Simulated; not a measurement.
A series of runs on GaN (F-43m).

```
Ga N
1.0
     0.00000    2.25350    2.25350
     2.25350    0.00000    2.25350
     2.25350    2.25350    0.00000
Ga N
1 1
Direct
  0.00000 0.00000 0.00000
  0.75000 0.75000 0.75000
```

The cell and positions are those that the Materials Project relaxed with its own functionals (PBE, PBE+U or r2SCAN), kept fixed. This is not the form that GaN usually takes at ambient conditions.

Gaps on one mesh (8×8×8 mesh, 95 empty bands, screening to 150 eV, PAW set soft_1 files) as the start is changed. Program: an electronic-structure code.

```
          run  U (eV)  start gap (eV)  G0W0 gap (eV)
          PBE       0           1.718          2.842
PBE+U(Ga-d,2)       2           1.741          2.848
PBE+U(Ga-d,8)       8           1.793          2.874
```

**Question.** Fit the last column against U by a straight line and predict the withheld run, PBE+U(Ga-d,4) (U = 4). How good is the prediction?

Least squares: the means are x = 3.333 and y = 2.855 eV; Σ(x − x̄)(y − ȳ) = 0.1435 and Σ(x − x̄)² = 34.67, so the slope is 0.00414.

G0W0: 2.841 +0.00414 x eV, with an r.m.s. residual of 0.001 eV. It predicts 2.858 eV; the run gave 2.856 eV, a miss of −0.002 eV, 6 % of the range of the series. The prediction is good.

The slopes are 0.009 (start) and 0.004 (G0W0) eV per unit.

Limits: not at the basis limit; no spin-orbit coupling.

Wall times in the study that this comes from, which may hold more runs than are used here (G0W0, GaN, 2 atoms, k-mesh 8×8×8, cutoff 420 eV, 95 empty bands, screening cutoff 150 eV, contour deformation), all on 1 × NVIDIA H100 80GB HBM3 (shared by up to 3 runs) with 4 threads of AMD EPYC 7R13 (Zen 3), shared host:

| level | runs | wall time |
| --- | --- | --- |
| PBE | 1 | 18 s |
| PBE+U | 3 | 15 to 17 s each |

[Paths, hosts, dates, memory and timing lines, banners, echoed tables and standing remarks are left out of the program output.]

[Logs are printed without paths, hosts, clocks, repeated set-up lines and the standing remarks that a program may print on its own settings, such as how far it seeks lower states.]

[Runs of the session that timed out or met a known fault of the program may be left out.]

[Cells called generated may have been cut or substituted from an entry of the Crystallography Open Database or the Materials Project.]

[Hosts, paths, dates, database ids (printed as entryN), source tags and the programs' standing remarks are cut or masked in the printed files.]
